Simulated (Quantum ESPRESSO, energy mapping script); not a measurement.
**MnSe: energy mapping under PBE+U (2 eV), QE, GBRV**

How strongly do the moments of MnSe couple under PBE+U (2 eV), QE, GBRV? The plan is to run several orders and fit a Heisenberg model.

Main program and level: Quantum ESPRESSO 7.5; PBE with U = 2 eV on Mn d, ortho-atomic projectors; plane waves, U on orthogonalised atomic orbitals unless named otherwise, collinear spin, no spin–orbit coupling.

### Step 1. The structure

It takes space group P6_3/mmc (No. 194, hexagonal). Conventional cell: a = 3.859 Å, b = 3.859 Å, c = 5.972 Å, α = 90.00°, β = 90.00°, γ = 120.00°. Nearest to Mn lie 6 Se at 2.68 Å and 2 Mn at 2.99 Å. Nearest to Se lie 6 Mn at 2.68 Å. Farther neighbours and most contacts between anions are not listed.

The cell comes from a database of computed structures, and need not be the one that the compound takes in experiment.

A Hubbard U penalises fractional filling of the shell. It raises the cost of virtual hops to the neighbours, so couplings that rest on such hops usually weaken. These runs use Quantum ESPRESSO.

### Step 2. Run 1 (parallel; cell A, 4 atoms)

Each cell gets its own parallel run on the same mesh, so that most of the mesh error cancels in the differences.

The potential files are GBRV's for PBE; pw.x takes the functional from them.

pw.in reads:

```
&control
  calculation = 'scf'
  prefix = 'pw'
  outdir = './tmp/'
  pseudo_dir = './pseudo/'
  verbosity = 'low'
/
&system
  ibrav = 0
  nat = 4
  ntyp = 2
  ecutwfc = 45
  ecutrho = 360
  nbnd = 38
  occupations = 'smearing'
  smearing = 'fd'
  degauss = 0.00367493
  nspin = 2
  starting_magnetization(1) = 0.3000
/
&electrons
  conv_thr = 1.0e-08
  electron_maxstep = 120
  mixing_beta = 0.3
  mixing_mode = 'plain'
/
ATOMIC_SPECIES
  Mn 54.9380 Mn.upf
  Se 78.9710 Se.upf
CELL_PARAMETERS angstrom
  3.85936980 0.00000000 0.00000000
  -1.92968490 3.34231229 0.00000000
  0.00000000 0.00000000 5.97241100
ATOMIC_POSITIONS crystal
  Mn 0.00000000 0.00000000 0.00000000
  Mn 0.00000000 0.00000000 0.50000000
  Se 0.66666667 0.33333333 0.25000000
  Se 0.33333333 0.66666667 0.75000000
K_POINTS automatic
  9 9 5 0 0 0
HUBBARD {ortho-atomic}
U Mn-3d 2
```

Started as:

```
$ OMP_NUM_THREADS=1 mpirun -n 8 pw.x -nk 8 -in pw.in > pw.out
```

The program printed:

```text
Program PWSCF v.7.5 starts
[...]
unit-cell volume          =     519.8879 (a.u.)^3
     number of atoms/cell      =            4
[...]
number of electrons       =        42.00
     number of Kohn-Sham states=           38
     kinetic-energy cutoff     =      45.0000  Ry
     charge density cutoff     =     360.0000  Ry
     scf convergence threshold =      1.0E-08
[...]
Exchange-correlation= SLA  PW   PBE  PBE
[...]
Hubbard projectors: ortho-atomic
     Hubbard parameters of DFT+U (Dudarev formulation) in eV:
[...]
atomic species   magnetization
[...]
24 Sym. Ops., with inversion, found (12 have fractional translation)
[...]
number of k points=    36  Fermi-Dirac smearing, width (Ry)=  0.0037
[...]
Number of occupied Hubbard levels =   10.0000
     Atomic wfc used for Hubbard projectors are orthogonalized
[...]
iteration #  1     ecut=    45.00 Ry     beta= 0.30
[...]
Number of occupied Hubbard levels =   10.0152
     total energy              =    -509.42179092 Ry
     estimated scf accuracy    <       1.00778838 Ry
     total magnetization       =     9.82 Bohr mag/cell
     absolute magnetization    =     9.82 Bohr mag/cell
     iteration #  2     ecut=    45.00 Ry     beta= 0.30
[...]
total energy              =    -509.62832087 Ry
     estimated scf accuracy    <       0.03294379 Ry
     total magnetization       =     9.73 Bohr mag/cell
     absolute magnetization    =     9.73 Bohr mag/cell
     iteration #  3     ecut=    45.00 Ry     beta= 0.30
[...]
total energy              =    -509.64082808 Ry
     estimated scf accuracy    <       0.01637005 Ry
     total magnetization       =     9.78 Bohr mag/cell
     absolute magnetization    =     9.78 Bohr mag/cell
     iteration #  4     ecut=    45.00 Ry     beta= 0.30
[...]
total energy              =    -509.64231559 Ry
     estimated scf accuracy    <       0.00200352 Ry
     total magnetization       =     9.85 Bohr mag/cell
     absolute magnetization    =     9.85 Bohr mag/cell
     iteration #  5     ecut=    45.00 Ry     beta= 0.30
[...]
total energy              =    -509.64280966 Ry
     estimated scf accuracy    <       0.00007737 Ry
     total magnetization       =     9.84 Bohr mag/cell
     absolute magnetization    =     9.84 Bohr mag/cell
     iteration #  6     ecut=    45.00 Ry     beta= 0.30
[...]
total energy              =    -509.64285696 Ry
     estimated scf accuracy    <       0.00007202 Ry
     total magnetization       =     9.85 Bohr mag/cell
     absolute magnetization    =     9.85 Bohr mag/cell
     iteration #  7     ecut=    45.00 Ry     beta= 0.30
[...]
total energy              =    -509.64287585 Ry
     estimated scf accuracy    <       0.00000449 Ry
     total magnetization       =     9.85 Bohr mag/cell
     absolute magnetization    =     9.85 Bohr mag/cell
     iteration #  8     ecut=    45.00 Ry     beta= 0.30
[...]
total energy              =    -509.64287808 Ry
     estimated scf accuracy    <       0.00000087 Ry
     total magnetization       =     9.85 Bohr mag/cell
     absolute magnetization    =     9.85 Bohr mag/cell
     iteration #  9     ecut=    45.00 Ry     beta= 0.30
[...]
total energy              =    -509.64287828 Ry
     estimated scf accuracy    <       0.00000015 Ry
     total magnetization       =     9.85 Bohr mag/cell
     absolute magnetization    =     9.85 Bohr mag/cell
     iteration # 10     ecut=    45.00 Ry     beta= 0.30
[...]
Magnetic moment per site  (integrated on atomic sphere of radius R)
     atom   1 (R=0.287)  charge= 13.3366  magn=  4.4074
     atom   2 (R=0.287)  charge= 13.3366  magn=  4.4074
     atom   3 (R=0.287)  charge=  4.3121  magn=  0.1449
     atom   4 (R=0.287)  charge=  4.3121  magn=  0.1449
     End of self-consistent calculation
     =================== HUBBARD OCCUPATIONS ===================
     ------------------------ ATOM    1 ------------------------
     Tr[ns(  1)] (up, down, total) =   4.94979  0.38696  5.33675
     Atomic magnetic moment for atom   1 =   4.56284
     SPIN  1
     eigenvalues:
       0.987  0.987  0.987  0.995  0.995
     eigenvectors (columns):
       0.000  0.000  1.000 -0.000  0.000
      -0.756 -0.152  0.000 -0.495 -0.402
       0.152 -0.756  0.000  0.402 -0.495
      -0.125  0.625 -0.000  0.486 -0.598
       0.625  0.125 -0.000 -0.598 -0.486
     occupation matrix ns (before diag.):
       0.987 -0.000 -0.000 -0.000 -0.000
      -0.000  0.990 -0.000  0.000  0.004
      -0.000 -0.000  0.990  0.004 -0.000
      -0.000  0.000  0.004  0.991  0.000
[...]
SPIN  2
     eigenvalues:
[...]
eigenvectors (columns):
[...]
occupation matrix ns (before diag.):
[...]
------------------------ ATOM    2 ------------------------
     Tr[ns(  2)] (up, down, total) =   4.94979  0.38696  5.33675
     Atomic magnetic moment for atom   2 =   4.56284
     SPIN  1
     eigenvalues:
[...]
eigenvectors (columns):
[...]
occupation matrix ns (before diag.):
[...]
SPIN  2
     eigenvalues:
[...]
eigenvectors (columns):
[...]
occupation matrix ns (before diag.):
       0.058 -0.000 -0.000 -0.000 -0.000
      -0.000  0.099 -0.000  0.000  0.048
      -0.000 -0.000  0.099  0.048 -0.000
      -0.000  0.000  0.048  0.066  0.000
      -0.000  0.048 -0.000  0.000  0.066
     Number of occupied Hubbard levels =   10.6735
 ------ SPIN UP ------------
          k = 0.0000 0.0000 0.0000 (  2659 PWs)   bands (ev):
   -72.0818 -72.0776 -40.8422 -40.8219 -40.8219 -40.8169 -40.8169 -40.7871
    -4.4053  -2.9489   3.2226   4.4987   4.4987   4.9199   5.5144   5.5144
     5.6956   5.6956   6.2256   6.2256   7.3246   8.6664   8.6664   9.2675
    10.3973  10.3973  11.4956  12.4248  15.7726  15.7726  18.5740  18.5740
    18.8405  19.4671  19.4671  19.4903  19.6743  20.1887
          k = 0.0000 0.0000 0.1292 (  2646 PWs)   bands (ev):
   -72.0813 -72.0779 -40.8370 -40.8214 -40.8214 -40.8174 -40.8174 -40.7924
    -4.2978  -3.1361   3.5777   4.5904   4.5904   4.9861   5.5634   5.5634
     5.5637   5.5637   6.0989   6.0989   7.1551   8.3706   8.9197   8.9197
    10.2879  10.2879  12.3314  12.6729  15.8082  15.8082  17.5455  17.5455
    18.1350  18.4294  20.3361  20.6208  20.6995  20.8383
          k = 0.0000 0.0000 0.2585 (  2664 PWs)   bands (ev):
   -72.0802 -72.0789 -40.8234 -40.8202 -40.8202 -40.8187 -40.8187 -40.8063
    -3.9941  -3.5596   4.4055   4.8502   4.8502   4.9963   5.2209   5.2209
[...]
17.2674  17.4975  20.6703  21.1162  21.8101  21.8101
          k = 0.0000 0.1283 0.0000 (  2661 PWs)   bands (ev):
[...]
17.7884  19.2257  19.3990  19.7259  20.8936  21.2583
          k = 0.0000 0.1283 0.1292 (  2655 PWs)   bands (ev):
[...]
17.8661  18.9334  19.5141  20.0477  20.9910  21.4066
          k = 0.0000 0.1283 0.2585 (  2657 PWs)   bands (ev):
[...]
17.3203  18.2450  20.3127  21.0807  21.2304  22.1172
          k = 0.0000 0.2566 0.0000 (  2641 PWs)   bands (ev):
[...]
17.5481  18.7901  19.9725  20.4851  21.7052  22.9680
          k = 0.0000 0.2566 0.1292 (  2650 PWs)   bands (ev):
[...]
17.6311  18.3899  19.8461  20.3628  22.0847  23.1577
          k = 0.0000 0.2566 0.2585 (  2636 PWs)   bands (ev):
[...]
17.4891  18.1699  19.5685  20.9198  21.3366  22.4596
          k = 0.0000 0.3849 0.0000 (  2658 PWs)   bands (ev):
[...]
18.3484  19.3047  21.0844  21.6574  21.9633  23.7948
[...]
[... cut ...]
[...]
k = 0.2222 0.5132 0.1292 (  2650 PWs)   bands (ev):
[...]
19.4722  20.9899  21.7830  22.5220  23.0591  24.0625
          k = 0.2222 0.5132 0.2585 (  2665 PWs)   bands (ev):
[...]
19.5979  19.7697  21.9663  22.6270  23.9385  24.6950
          k = 0.3333 0.5774 0.0000 (  2634 PWs)   bands (ev):
[...]
18.6972  21.1498  21.1498  22.3518  22.8653  22.8653
          k = 0.3333 0.5774 0.1292 (  2658 PWs)   bands (ev):
[...]
13.0204  13.0204  14.4967  16.9701  16.9701  17.2874  18.3053  18.9107
    18.9107  20.8496  21.9770  21.9770  22.7990  22.7990
          k = 0.3333 0.5774 0.2585 (  2670 PWs)   bands (ev):
   -67.0936 -67.0920 -35.9674 -35.9465 -35.9387 -35.9387 -35.9365 -35.9365
    -2.7073  -2.7073   5.0340   5.2186   5.2186   5.6614   7.5558   7.5558
    11.5922  11.7063  11.7063  11.9015  12.1855  12.1855  12.5049  12.5049
    13.5797  13.5797  15.4171  15.5739  15.5739  16.6426  18.5802  19.0986
    19.0986  19.2587  21.7212  21.7212  24.3171  24.3171
     the Fermi energy is    10.3174 ev
!    total energy              =    -509.64287843 Ry
     estimated scf accuracy    <          8.8E-09 Ry
     smearing contrib. (-TS)   =      -0.00054713 Ry
     internal energy E=F+TS    =    -509.64233130 Ry
     The total energy is F=E-TS. E is the sum of the following terms:
     one-electron contribution =    -281.72435884 Ry
     hartree contribution      =     156.23726449 Ry
     xc contribution           =    -113.11371813 Ry
     ewald contribution        =    -271.09967681 Ry
     Hubbard energy            =       0.05815798 Ry
     total magnetization       =     9.85 Bohr mag/cell
     absolute magnetization    =     9.85 Bohr mag/cell
     convergence has been achieved in  10 iterations
=------------------------------------------------------------------------------=
   JOB DONE.
=------------------------------------------------------------------------------=
```

The job ended after 19 s (8 MPI ranks of Arm Neoverse V1, shared host; peak memory 1 GiB; 2.6 min of CPU time).

Spin moment in the sphere by atom:

| atom | spin moment in the sphere (μB) |
| --- | --- |
| Mn1 | 4.41 |
| Mn2 | 4.41 |
| Se3 | 0.14 |
| Se4 | 0.14 |

The run ends ferromagnetic.

### Step 3. Run 2 (compensated +−; cell A, 4 atoms)

This order reverses 2 of the 2 neighbours at 2.99 Å, 0 of the 6 neighbours at 3.86 Å and 12 of the 12 neighbours at 4.88 Å, counted for an average magnetic atom.

Edit pw.in of step 2 so:

```diff
@@ -10,6 +10,6 @@
   nat = 4
-  ntyp = 2
+  ntyp = 3
   ecutwfc = 45
   ecutrho = 360
-  nbnd = 38
+  nbnd = 33
   occupations = 'smearing'
@@ -19,2 +19,3 @@
   starting_magnetization(1) = 0.3000
+  starting_magnetization(2) = -0.3000
 /
@@ -27,3 +28,4 @@
 ATOMIC_SPECIES
-  Mn 54.9380 Mn.upf
+  Mn1 54.9380 Mn.upf
+  Mn2 54.9380 Mn.upf
   Se 78.9710 Se.upf
@@ -34,4 +36,4 @@
 ATOMIC_POSITIONS crystal
-  Mn 0.00000000 0.00000000 0.00000000
-  Mn 0.00000000 0.00000000 0.50000000
+  Mn1 0.00000000 0.00000000 0.00000000
+  Mn2 0.00000000 0.00000000 0.50000000
   Se 0.66666667 0.33333333 0.25000000
@@ -41,2 +43,3 @@
 HUBBARD {ortho-atomic}
-U Mn-3d 2
+U Mn1-3d 2
+U Mn2-3d 2
```

The program printed:

```text
[banner, memory and clock lines left out]
Program PWSCF v.7.5 starts
[...]
unit-cell volume          =     519.8879 (a.u.)^3
     number of atoms/cell      =            4
[...]
number of electrons       =        42.00
     number of Kohn-Sham states=           33
     kinetic-energy cutoff     =      45.0000  Ry
     charge density cutoff     =     360.0000  Ry
     scf convergence threshold =      1.0E-08
[...]
Exchange-correlation= SLA  PW   PBE  PBE
[...]
Hubbard projectors: ortho-atomic
     Hubbard parameters of DFT+U (Dudarev formulation) in eV:
[...]
atomic species   magnetization
[...]
12 Sym. Ops., with inversion, found
[...]
number of k points=    50  Fermi-Dirac smearing, width (Ry)=  0.0037
[...]
Number of occupied Hubbard levels =   10.0000
     Atomic wfc used for Hubbard projectors are orthogonalized
[...]
iteration #  1     ecut=    45.00 Ry     beta= 0.30
[...]
Number of occupied Hubbard levels =   10.0868
     total energy              =    -509.45469506 Ry
     estimated scf accuracy    <       1.00033498 Ry
     total magnetization       =     0.00 Bohr mag/cell
     absolute magnetization    =     9.01 Bohr mag/cell
     iteration #  2     ecut=    45.00 Ry     beta= 0.30
[...]
total energy              =    -509.65853279 Ry
     estimated scf accuracy    <       0.03278409 Ry
     total magnetization       =     0.00 Bohr mag/cell
     absolute magnetization    =     9.02 Bohr mag/cell
     iteration #  3     ecut=    45.00 Ry     beta= 0.30
[...]
total energy              =    -509.67201128 Ry
     estimated scf accuracy    <       0.01718361 Ry
     total magnetization       =     0.00 Bohr mag/cell
     absolute magnetization    =     9.04 Bohr mag/cell
[...]
total energy              =    -509.67486484 Ry
[...]
iteration # 10     ecut=    45.00 Ry     beta= 0.30
[...]
total energy              =    -509.67486502 Ry
     estimated scf accuracy    <       0.00000001 Ry
     total magnetization       =     0.00 Bohr mag/cell
     absolute magnetization    =     9.08 Bohr mag/cell
     iteration # 11     ecut=    45.00 Ry     beta= 0.30
[...]
Magnetic moment per site  (integrated on atomic sphere of radius R)
     atom   1 (R=0.287)  charge= 13.3519  magn=  4.2782
     atom   2 (R=0.287)  charge= 13.3519  magn= -4.2783
     atom   3 (R=0.287)  charge=  4.2994  magn=  0.0000
     atom   4 (R=0.287)  charge=  4.2994  magn=  0.0000
     End of self-consistent calculation
     =================== HUBBARD OCCUPATIONS ===================
     ------------------------ ATOM    1 ------------------------
     Tr[ns(  1)] (up, down, total) =   4.93201  0.46534  5.39735
     Atomic magnetic moment for atom   1 =   4.46667
     SPIN  1
     eigenvalues:
       0.977  0.985  0.985  0.993  0.993
     eigenvectors (columns):
      -1.000 -0.000 -0.000  0.000  0.000
      -0.000 -0.710 -0.181  0.506 -0.455
[...]
occupation matrix ns (before diag.):
[...]
SPIN  2
     eigenvalues:
[...]
eigenvectors (columns):
[...]
occupation matrix ns (before diag.):
[...]
------------------------ ATOM    2 ------------------------
     Tr[ns(  2)] (up, down, total) =   0.46533  4.93201  5.39734
     Atomic magnetic moment for atom   2 =  -4.46668
     SPIN  1
     eigenvalues:
[...]
eigenvectors (columns):
[...]
occupation matrix ns (before diag.):
[...]
SPIN  2
     eigenvalues:
[...]
eigenvectors (columns):
[...]
occupation matrix ns (before diag.):
[...]
-0.000  0.000 -0.004  0.989  0.000
      -0.000 -0.004 -0.000  0.000  0.989
     Number of occupied Hubbard levels =   10.7947
     Number of k-points >= 100: set verbosity='high' to print the bands.
     the Fermi energy is    10.3397 ev
!    total energy              =    -509.67486508 Ry
     estimated scf accuracy    <          6.7E-09 Ry
     smearing contrib. (-TS)   =      -0.00000003 Ry
     internal energy E=F+TS    =    -509.67486506 Ry
     The total energy is F=E-TS. E is the sum of the following terms:
     one-electron contribution =    -281.96843247 Ry
     hartree contribution      =     156.39239722 Ry
     xc contribution           =    -113.06820923 Ry
     ewald contribution        =    -271.09967681 Ry
     Hubbard energy            =       0.06905623 Ry
     total magnetization       =    -0.00 Bohr mag/cell
     absolute magnetization    =     9.08 Bohr mag/cell
     convergence has been achieved in  11 iterations
```

The job ended after 27 s (8 MPI ranks; peak memory 1.1 GiB).

Spin moment in the sphere by atom:

| atom | spin moment in the sphere (μB) |
| --- | --- |
| Mn1 | 4.28 |
| Mn2 | -4.28 |
| Se3 | 0.00 |
| Se4 | 0.00 |

The run ends antiferromagnetic, 219.46 meV a magnetic atom below the parallel order of its cell.

### Step 4. Run 3 (parallel; cell B, 8 atoms)

A new cell needs its own zero of energy.

pw.in reads:

```
&control
  calculation = 'scf'
  prefix = 'pw'
  outdir = './tmp/'
  pseudo_dir = './pseudo/'
  verbosity = 'low'
/
&system
  ibrav = 0
  nat = 8
  ntyp = 2
  ecutwfc = 45
  ecutrho = 360
  nbnd = 71
  occupations = 'smearing'
  smearing = 'fd'
  degauss = 0.00367493
  nspin = 2
  starting_magnetization(1) = 0.3000
/
&electrons
  conv_thr = 2.0e-08
  electron_maxstep = 120
  mixing_beta = 0.3
  mixing_mode = 'plain'
/
ATOMIC_SPECIES
  Mn 54.9380 Mn.upf
  Se 78.9710 Se.upf
CELL_PARAMETERS angstrom
  -3.85936980 0.00000000 0.00000000
  0.00000000 0.00000000 -5.97241100
  0.00000000 -6.68462458 0.00000000
ATOMIC_POSITIONS crystal
  Mn 0.50000000 0.00000000 0.50000000
  Mn 0.00000000 0.00000000 0.00000000
  Mn 0.50000000 0.50000000 0.50000000
  Mn 0.00000000 0.50000000 0.00000000
  Se 0.00000000 0.75000000 0.33333333
  Se 0.50000000 0.75000000 0.83333333
  Se 0.50000000 0.25000000 0.16666667
  Se 0.00000000 0.25000000 0.66666667
K_POINTS automatic
  8 5 5 0 0 0
HUBBARD {ortho-atomic}
U Mn-3d 2
```

The program printed:

```text
[banner, memory and clock lines left out]
Program PWSCF v.7.5 starts
[...]
unit-cell volume          =    1039.7758 (a.u.)^3
     number of atoms/cell      =            8
[...]
number of electrons       =        84.00
     number of Kohn-Sham states=           71
     kinetic-energy cutoff     =      45.0000  Ry
     charge density cutoff     =     360.0000  Ry
[...]
The total energy is F=E-TS. E is the sum of the following terms:
     one-electron contribution =    -563.44677974 Ry
     hartree contribution      =     312.47336299 Ry
     xc contribution           =    -226.22778322 Ry
     ewald contribution        =    -542.19935362 Ry
     Hubbard energy            =       0.11628775 Ry
     total magnetization       =    19.71 Bohr mag/cell
     absolute magnetization    =    19.71 Bohr mag/cell
     convergence has been achieved in  12 iterations
[key lines of the parts left out:]
!    total energy              =   -1019.28549999 Ry
the Fermi energy is    10.3052 ev
```

Elapsed: 3.2 min, on 8 MPI ranks; peak memory 2.3 GiB.

The run ends ferromagnetic. For each magnetic atom its energy differs from the parallel run of the first cell by 1.11 meV, an error that one common reference would have brought in.

### Step 5. Run 4 (compensated +−−+; cell B, 8 atoms)

This order reverses 2 of the 2 neighbours at 2.99 Å, 4 of the 6 neighbours at 3.86 Å and 4 of the 12 neighbours at 4.88 Å, counted for an average magnetic atom.

Edit pw.in of step 4 so:

```diff
@@ -10,6 +10,6 @@
   nat = 8
-  ntyp = 2
+  ntyp = 3
   ecutwfc = 45
   ecutrho = 360
-  nbnd = 71
+  nbnd = 61
   occupations = 'smearing'
@@ -19,2 +19,3 @@
   starting_magnetization(1) = 0.3000
+  starting_magnetization(2) = -0.3000
 /
@@ -27,3 +28,4 @@
 ATOMIC_SPECIES
-  Mn 54.9380 Mn.upf
+  Mn1 54.9380 Mn.upf
+  Mn2 54.9380 Mn.upf
   Se 78.9710 Se.upf
@@ -34,6 +36,6 @@
 ATOMIC_POSITIONS crystal
-  Mn 0.50000000 0.00000000 0.50000000
-  Mn 0.00000000 0.00000000 0.00000000
-  Mn 0.50000000 0.50000000 0.50000000
-  Mn 0.00000000 0.50000000 0.00000000
+  Mn1 0.50000000 0.00000000 0.50000000
+  Mn2 0.00000000 0.00000000 0.00000000
+  Mn2 0.50000000 0.50000000 0.50000000
+  Mn1 0.00000000 0.50000000 0.00000000
   Se 0.00000000 0.75000000 0.33333333
@@ -45,2 +47,3 @@
 HUBBARD {ortho-atomic}
-U Mn-3d 2
+U Mn1-3d 2
+U Mn2-3d 2
```

The program printed:

```text
[banner, memory and clock lines left out]
Program PWSCF v.7.5 starts
[...]
unit-cell volume          =    1039.7758 (a.u.)^3
     number of atoms/cell      =            8
[...]
number of electrons       =        84.00
     number of Kohn-Sham states=           61
     kinetic-energy cutoff     =      45.0000  Ry
     charge density cutoff     =     360.0000  Ry
[...]
The total energy is F=E-TS. E is the sum of the following terms:
     one-electron contribution =    -563.72120676 Ry
     hartree contribution      =     312.61151235 Ry
     xc contribution           =    -226.15558611 Ry
     ewald contribution        =    -542.19935362 Ry
     Hubbard energy            =       0.13124586 Ry
     total magnetization       =     0.00 Bohr mag/cell
     absolute magnetization    =    18.47 Bohr mag/cell
     convergence has been achieved in  11 iterations
[key lines of the parts left out:]
!    total energy              =   -1019.33338837 Ry
the Fermi energy is    10.4978 ev
```

The job ended after 1.9 min (8 MPI ranks; peak memory 2 GiB).

The run ends antiferromagnetic, 164.99 meV a magnetic atom below the parallel order of its cell.

[end of part 1 of 2]

[Logs and program files are shortened in this print: banners, set-up blocks, solver, clock and traceback lines can be left out without a mark of their own.]

[Logs are printed without paths, hosts, clocks, repeated set-up lines and the standing remarks that a program may print on its own settings, such as how far it seeks lower states.]

[Hosts, paths, dates, database ids (printed as entryN), source tags and the programs' standing remarks are cut or masked in the printed files.]

[Where a cell is said to come from a database of computed structures, the database is the Materials Project.]
